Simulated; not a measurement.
# Charge state −1 of La_Al in AlN (F-43m), part 2 of 2

How does the lattice of AlN (F-43m) respond to La_Al at charge −1, and which states lie at the filling edge? The model is a cell of 54 host atoms with 1 Al taken out and 1 La put in.

Plane-wave PAW DFT, r2SCAN; relaxation and single points of a defect supercell at fixed charge in a uniform background.

So far: Starting point; Geometry, r2SCAN.

**3. Single point on the relaxed structure**

Level of this step: plane-wave PAW DFT, r2SCAN; single point of a charged defect supercell on the structure relaxed with r2SCAN; PAW set soft_1.

Defect states can disperse in a cell of this size, so the energy is taken again at a 2×2×2 shifted mesh, on the relaxed structure. This run also reports how far each state near the gap is spread, and the spin density at the nuclei.

The sampling is now a 2×2×2 shifted mesh.

Input file qm1_M1.point/input.yaml:

```yaml
crystal:
  checkpoint: "../qm1_M1.relax.run"
  host: checkpoint
total_charge: -1
basis:
  ecutwfc: 500
  xc_grid: 2
hamiltonian:
  xc: r2scan
  pseudopotentials: { kind: paw, paw: { folder: soft_1 } }
kpoints:
  mp_grid: { grid: [2, 2, 2], shift: [0.5, 0.5, 0.5] }
magnetization:
  spin_polarized: true
  initial_magnetization: 1
  spin_locking: { lock_magnetization: hard }
scf:
  occupations: { method: fermi_dirac, width: 0.01 }
  max_iter: 100
output:
  forces: true
  eigenvalues: true
  charged_corrections:
    epsilon: 4.64
    static_epsilon: 8.51
    defect_position: [0.333333, 0.666667, 0.666667]
  eigenstates: { localisation: true }
  populations: true
  efg: {}
  band_densities: [{ bands: [v1, v1] }, { bands: [c1, c1] }]
  write_density: true
  write_potential: true
  volumetric_format: npy
checkpoint:
  read: "../qm1_M1.relax.run"
  write: "../qm1_M1.point.run"
  compress: false
  write_wavefunctions: false
  write_every: 100000
```

On the command line:

```bash
> dft run input.yaml --threads 4 --pin off --max-ram 7536MiB --backend cpu --events-out ev --progress --plain --runs-dir out
```

Numbers of over 12 decimals in the logs are rounded to 6 here.

Output:

```text
[...]
crystal.checkpoint: the structure is that of <dir>, a `relax` run, at its step 17: its result, under r2scan at a charge of -1 e; 54 atoms read, 0 with a starting moment; crystal.structure_sha256 for this input is
La: projections on atomic orbitals take those of the free atom [Kr 4d10] 4f0 5s2 5p6 5d1 6s2, of charge +0.00 (hamiltonian.pseudopotentials.projection_atoms); the dataset's partial waves leave at most 1.9e-5 of an orbital's norm unspanned inside its sphere
La: output.efg is read without spin–orbit coupling, which moves field gradients at and beside such atoms by some per cent and up to a factor of two; PAW files take it under magnetization.noncollinear and magnetization.spin_orbit
[...]
Crystal: 54 atoms, lattice volume = 563.102 Å³
Basis set: ecut = 500 eV, 14331 PW (Γ), exchange–correlation on 144×144×144 points (8 copies of the dense FFT grid, shifted against one another)
Bands: 167, of which v1, the nominal top of the filled ones, is band 113 counted from 1 (112 counted from 0)
Symmetry: 1 space group operations
[...]
k-points: 4 of 8 (time reversal used)
[...]
Stability of the state it starts from, as read at its close in the collinear treatment: not read, because the mixer in use, unlike msr1, does not test its closes by its own steps (another_mixer); its run was given moments
Starting moments: Σ|m| = 1 μB on 54 of 54 sites; this step starts from the density that it was given
[...]
SCF iter  12: F=-30776.236435 eV  HF=-30776.236435 eV  |F-HF|=1.01e-9  |Δ(HF+E_count)|=   4.19e-9  Δρ=5.99e-7 (↑5.99e-7 ↓5.94e-7)  dr2=5.10e-9  dr2_τ=5.73e-11  dr2_m=1.20e-10  M=1.000 μB ∫|m|=1.077 μB  ethr=9.21e-12  ⟨swp⟩=6.0  Hψ=5868  notcnv=0
SCF 1 converged in 12 iterations: F = -30776.236435 eV  dr2 = 5.10e-9
[...]
this state was not tested for a lower state beside it, because the mixer in use, unlike msr1, does not test its closes by its own steps (another_mixer; see scf.mixing.algorithm and scf.lower_state_search)
SCF converged after 12 iterations
Magnetization: 1.0000 μB (113.0000 up, 112.0000 down)
Absolute magnetization: 1.0769 μB (∫|ρ↑−ρ↓|, with the PAW one-centre terms)
[...]
Per-site moments (μB) at R_I (Å): [(0.00121035, 0.779083), (0.00247942, 0.782509), (0.00117974, 0.779867), [... 51 left out ...]
Free energy (F): -30776.236435 eV
[...]
Internal energy: -30776.236435 eV  (E = F + TS)
E sigma→0 (E₀):  -30776.236435 eV
Fermi energy:    11.427827 (↑ 11.580829, ↓ 9.977766) eV
[...]
--- Forces (eV/Å), atoms counted from 1 ---
  atom   1  Al     0.05060667     0.06521856     0.06211910
  atom   2  N     -0.00085693    -0.02378131    -0.02244184
  [... 15 atoms left out ...]
  atom  18  N     -0.09360747     0.01265421     0.01964365
  [... 4 atoms left out ...]
  atom  23  Al     0.09113425    -0.01688235     0.09700780
  [... 6 atoms left out ...]
  atom  30  N     -0.13234847    -0.09892876     0.07902597
  atom  31  Al     0.09386821     0.09904194    -0.01406088
  [... 2 atoms left out ...]
  atom  34  N     -0.13182406     0.07964436    -0.09615825
  atom  35  La     0.23823362    -0.01958507    -0.01373796
  atom  36  N     -0.17361117    -0.04987140    -0.05095282
  [... 10 atoms left out ...]
  atom  47  Al    -0.17081292     0.25214603    -0.20650424
  [... 3 atoms left out ...]
  atom  51  Al    -0.17074318    -0.21274806     0.25176592
  [... 1 atom left out ...]
  atom  53  Al     0.15889676     0.19981970     0.19913430
  [... 1 atom left out ...]
  max |Σ_I F_I| component: 1.83e-2 eV/Å
--- PAW observables at the nuclei: V_zz in 10²¹ V/m², potentials from the cell's mean, atoms counted from 1 ---
  [... 34 lines on atoms farther from the defect left out ...]
  atom  18  N  V_zz =    -4.198337   η = 0.0322   by run symmetry: allowed
            electrostatic potential = -518.350873 V   contact ρ = 1411.648306 e/Å³   contact ρ_s (e/Å³): all electrons +0.116186, valence +0.137075
  [... 8 lines on atoms farther from the defect left out ...]
  atom  23  Al V_zz =    +1.174643   η = 0.5662   by run symmetry: allowed
[...]
atom  30  N  V_zz =    -3.701042   η = 0.0587   by run symmetry: allowed
[...]
atom  31  Al V_zz =    +1.171806   η = 0.5696   by run symmetry: allowed
[...]
atom  34  N  V_zz =    -3.699429   η = 0.0580   by run symmetry: allowed
[...]
atom  35  La V_zz =   -16.045386   η = 0.1944   by run symmetry: allowed
[...]
atom  36  N  V_zz =    -3.543517   η = 0.0392   by run symmetry: allowed
[...]
atom  47  Al V_zz =    -0.907116   η = 0.7532   by run symmetry: allowed
[...]
atom  51  Al V_zz =    -0.905254   η = 0.7477   by run symmetry: allowed
[...]
atom  53  Al V_zz =    -0.877511   η = 0.7789   by run symmetry: allowed
[...]
--- Charged-cell corrections in eV (Makov–Payne, q = -1.000 e, ε = 4.640 of the electrons, 8.510 with the ions) ---
[...]
E_corr1          = +0.542727  (monopole, q²α_M/2εL)
  F Makov-Payne    = n/a  (the rows are of the electrons' constant alone; dft place-levels tells what screens the charge)
[...]
--- Band table (eV; the first three rows and the last of 8) ---
[...]
[... further k-points left out ...]
--- Löwdin populations: 54 sites ---
  site symbol       q [e]    m [muB]
     0     Al      1.9043     0.0130
     1      N      6.0497     0.0042
  [... 15 atoms left out ...]
    17      N      5.9425     0.0228
  [... 4 atoms left out ...]
    22     Al      1.9001     0.0124
  [... 6 atoms left out ...]
    29      N      5.9188     0.0041
    30     Al      1.9002     0.0124
  [... 2 atoms left out ...]
    33      N      5.9187     0.0042
    34     La     10.6546     0.2070
    35      N      5.9270     0.0042
  [... 10 atoms left out ...]
    46     Al      1.9429     0.0847
  [... 3 atoms left out ...]
    50     Al      1.9429     0.0846
  [... 1 atom left out ...]
    52     Al      1.9446     0.0870
  [... 1 atom left out ...]
  spilling = 0.008133 (of n_electrons = 225.000000)
--- Band densities, each state counted as filled ---
  window                                       electrons  max residual (eV)  cut levels
  bands: [v1, v1]                    1.000000 + 1.000000             1.7e-4           0
  bands: [c1, c1]                    1.000000 + 1.000000             1.5e-4           0
```

Wall time 61 s (4 threads of Intel Xeon Platinum 8559C (Emerald Rapids), shared host); peak memory 3.2 GiB.

Reading the cycles: dr2 is the Hartree energy of the density residual (eV), the measure of convergence; HF is the Harris–Foulkes estimate of the energy, which meets the free energy F at convergence.

Under r2SCAN at a 2×2×2 shifted mesh the largest force component on this structure is 0.25 eV/Å, so it isn't at rest in these settings.

States next to the filling edge at the first k-point, on the run's own zero (eigenstates.tsv). The participation number counts the atoms that a state is spread over, of 54; bands count from 0.

```tsv
spin	band	energy (eV)	occupation	participation	largest share on	share
down	106	6.984	1.00	10.5	N30	0.17
down	107	7.086	1.00	31.9	N30	0.06
down	108	7.090	1.00	26.7	N42	0.07
down	109	7.923	1.00	4.3	N36	0.45
down	110	7.988	1.00	5.7	N34	0.28
down	111	8.147	1.00	5.2	N18	0.39
down	112	12.042	0.00	24.7	La35	0.15
down	113	12.319	0.00	45.0	La35	0.05
down	114	12.393	0.00	45.8	La35	0.06
down	115	12.394	0.00	48.0	La35	0.04
down	116	12.925	0.00	21.8	La35	0.17
up	107	7.073	1.00	33.6	N36	0.05
up	108	7.080	1.00	27.3	N50	0.07
up	109	7.901	1.00	4.2	N36	0.46
up	110	7.969	1.00	5.8	N34	0.28
up	111	8.075	1.00	5.9	N18	0.36
up	112	11.226	1.00	14.4	La35	0.16
up	113	12.181	0.00	32.0	La35	0.12
up	114	12.321	0.00	44.7	La35	0.06
up	115	12.325	0.00	48.3	N10	0.03
up	116	12.657	0.00	35.4	La35	0.10
up	117	12.872	0.00	22.7	La35	0.16
```

Under r2SCAN at the first k-point of a 2×2×2 shifted mesh, the highest filled state is spin up, spread over 14 of 54 atoms, and the lowest empty one, 0.82 eV above it, is spin down, spread over 25 of 54 atoms.

Valence electrons by atom (Löwdin), nearest atoms first, with the excess over far atoms of the same element, which can also hold differences between inequivalent host sites (the log counts sites from 0):

```tsv
atom	distance from the centre (Å)	electrons	excess
La35	0.07	10.655	-
N36	2.20	5.927	-0.134
N34	2.22	5.919	-0.142
N30	2.22	5.919	-0.142
N18	2.32	5.943	-0.118
Al53	3.06	1.945	0.044
Al51	3.08	1.943	0.043
Al47	3.08	1.943	0.043
```

The largest moments in the atoms' spheres: La35 0.07, N18 0.02, N48 0.01, N52 0.01, N46 0.01, Al53 0.01 μB.

Contact couplings A = (2/3) μ0 ge μB gN μN ρs / (2S h), for each element's most abundant magnetic isotope:

```tsv
atom	isotope	distance from the centre (Å)	contact spin density (e/Å³)	A (MHz)
La35	139La	0.07	2.32	218.7
Al53	27Al	3.06	0.157	27.1
Al47	27Al	3.08	0.146	25.1
Al51	27Al	3.08	0.145	25.1
N46	14N	3.69	0.460	22.0
N48	14N	3.69	0.439	21.0
N52	14N	3.69	0.439	21.0
Al9	27Al	5.34	0.0976	16.9
Al11	27Al	5.34	0.0735	12.7
Al15	27Al	5.34	0.0735	12.7
```

Spin density in the ac plane at fractional y = 0.667, through the centre, with atoms of Al and La within 0.45 Å of it.

Ten even steps from '0' (-0.002 e/Å³) to '9' (0.069 e/Å³), each cell a mean:
```
00000000000000000000000000
00000000000000000000000000
00000000000000000000000000
00000000000000000000000000
00000010000000000000000000
00000121010000000000000000
00000123352000000000000000
00000124762012320000000000
00000012460035663000000000
00000000152047996200000000
00000000022036997300000000
00000000000014897300000000
00000000000002586300100000
00000000000000244200110000
00000000000000011000000000
00000000000000000000000000
00000000000000000000000000
00000000000000000000000000
00000000000000000000000000
00000000000000000000000000
00000000000000000000000000
00000000000000000000000000
00000000000000000000000000
00000000000000000000000000
```
Columns run along a (9.3 Å), rows up along c (9.3 Å). Atoms in or near the plane, at fractional coordinates: Al at (0.99, 0.01), Al at (0.00, 0.33), Al at (0.99, 0.67), Al at (0.34, 0.00), Al at (0.34, 0.32), La at (0.32, 0.67), Al at (0.67, 0.00), Al at (0.67, 0.34), Al at (0.67, 0.66).

Electrostatic potential energy in the ac plane at fractional y = 0.667, through the centre, with atoms of Al and La within 0.45 Å of it. With pseudopotentials it is smooth inside the atoms' cores, unlike the true potential.

Values in eV, 13 rows by 16 columns, each cell a mean:
```
  3  -5   7   9   0   3  -1   1   9   3   1   3  -3   9   6   0
  4   4   8   8   7   5   2   6  10  10   7   2   4   9  10   9
  6   7   8  -1  -6   0   7   4   8   5   6   5  -2   7   4   3
  0   5   7 -10 -15 -13  -7   6   6  -4   3   0   2   5  -4   5
  9  -4   7  -1 -14  -9 -15  -2   8  -1   8   7  -1   9   1   4
 -1   0   8   8   1 -10 -12  -2   9   9   2  -2   0   8   9   3
  8   1   6   9   7   7   6   7   9   7   8   7   3   8   8   7
 -1   0   0   3  -4  -2   4   5   6  -4  -1   0   0   3  -1  -3
 13  -3   7   5  -1  14   0   5   8  -1  11   7   0   9   1   5
  0  -5   5   9   2   0  -3   1  10   8   0  -2  -2   8   9   0
  7   3   8   9   8   7   3   6  10  10  10   6   5   9   8   9
  3  -2   0   4  -3   0   1  -3   6  -1   0   3  -4   4  -1  -2
  5   0   7   4   0  11  -1   5   6  -3  10   2   3   8  -2  10
```
Columns run along a (9.3 Å; values clipped at the 3rd and 97th percentile), rows up along c (9.3 Å). Atoms in or near the plane, at fractional coordinates: Al at (0.99, 0.01), Al at (0.00, 0.33), Al at (0.99, 0.67), Al at (0.34, 0.00), Al at (0.34, 0.32), La at (0.32, 0.67), Al at (0.67, 0.00), Al at (0.67, 0.34), Al at (0.67, 0.66).

Valence density in the ac plane at fractional y = 0.667, through the centre, with atoms of Al and La within 0.45 Å of it. It is the smooth field of the valence electrons, not physical close to the nuclei.

Ten even steps from '0' (0.1 e/Å³) to '9' (1.8 e/Å³), each cell a mean:
```
00000000000000000000000000
10000000001000000000000001
22100000012210000122100001
33210000013431000134310001
34421233212453100136631001
23322368742344210135753100
01222479985222210013443100
00111379998411100001222100
00000159999620000000000000
00000015788620000000000000
12210001345310000112100000
23431000012210000123320000
14663100012321000125642000
13675210013443100124663100
01344310002444210012443200
00122110001233210001122100
00000000000011100000000000
00000000000000000000000000
12210000112110000122100000
23431000124421000134320000
24663100125752100136742000
13675210024764200125763100
01344310002444210012443100
00122110000122100001111100
```
Columns run along a (9.3 Å), rows up along c (9.3 Å). Atoms in or near the plane, at fractional coordinates: Al at (0.99, 0.01), Al at (0.00, 0.33), Al at (0.99, 0.67), Al at (0.34, 0.00), Al at (0.34, 0.32), La at (0.32, 0.67), Al at (0.67, 0.00), Al at (0.67, 0.34), Al at (0.67, 0.66).

From the caveats of place-levels on the r2SCAN run of this state at a 2×2×2 shifted mesh, each cut to its opening words:

- charge −1 (1 μB): it parts from the run at its places by a charge that spreads by about 1.7 Å along one vector (1.3 Å or more is wide), by its potential at epsilon 4.64, taken [...]
- charge −1 (1 μB): a band-filling correction moves a carrier to the host's band edge, which changes its energy by -0.208 eV
- charge −1 (1 μB): its alignment with the host at atomic sites is doubtful: the mean over the far sites moves by +0.3470 eV from their farther parts to their nearer, more than [...]
- charge −1 (1 μB): the host's ions (past the first shell or, of a walk that freed a part, those that it held) aren't shown at rest: they stand up to 0.103 Å off their sites, 1.69 [...]
- charge −1 (1 μB): flagged: stability check not made

**4. Summary of results**

| Property | Result |
| --- | --- |
| charge | −1 |
| total moment | 1.00 μB, locked in the input |
| energy gained in the first finished relaxation of this state as set up | 8.31 eV, from the randomly displaced start |
| largest displacement from the ideal sites | 0.43 Å |
| neighbours of La35 | N 2.23, N 2.23, N 2.25, N 2.25, Al 3.12, Al 3.12, Al 3.12, Al 3.12, Al 3.12, Al 3.13, Al 3.13, Al 3.13, Al 3.14, Al 3.15 Å |
| move of La35 off its site | 0.07 Å |
| highest filled state at the first k-point | spin up, spread over 14 of 54 atoms |
| lowest empty state at the first k-point | 0.82 eV above it, spin down, spread over 25 of 54 atoms |

In words: At charge −1 the cell relaxes by 8.31 eV from its start (a figure that depends in part on that start) in its first finished relaxation; after the last one (r2SCAN) atoms stand up to 0.43 Å from the ideal sites; at the first k-point the highest filled state is spread over 14 of 54 atoms and the lowest empty one lies 0.82 eV above it. place-levels (r2SCAN) holds charge −1 at 1 μB, and puts (0/−1) at 4.45 eV (with band filling) above the valence top, with a gap of 3.92 eV. The energy fell by 8.305 eV from the randomly displaced start; against the sites as typed, N18 ends farthest off, by 0.43 Å, once the mean shift is taken out. Against a neutral run at the same places, place-levels reads the difference in charge as wide (1.73 Å where it is widest against the cell, wide from 1.31 Å); the carrier so read can be that of either run. Under r2SCAN at a 2×2×2 shifted mesh, the place-levels run that reads this state adds a band-filling term of -0.21 eV, which it does where it finds carriers beyond a band edge of the host. Under r2SCAN the spin or a carrier reads as spread out; as far as it is, those hyperfine couplings shrink as the cell grows and aren't those of a centre alone. Keep in mind: r2SCAN makes the gap too small and tends to spread out bound carriers; spin–orbit coupling, which can matter with heavy atoms, is left out; force components of up to 0.25 eV/Å remain in a run at the final settings.

[Logs are printed without paths, hosts, clocks, repeated set-up lines and the standing remarks that a program may print on its own settings, such as how far it seeks lower states.]

[Hosts, paths, dates, database ids (printed as entryN), source tags and the programs' standing remarks are cut or masked in the printed files.]

[A defect's name tells the site on which it was built; relaxed atoms can leave that site.]

[For some hosts the program warned that the k-mesh of the response run may be too coarse for force constants and the static dielectric constant; such warnings are not shown here.]
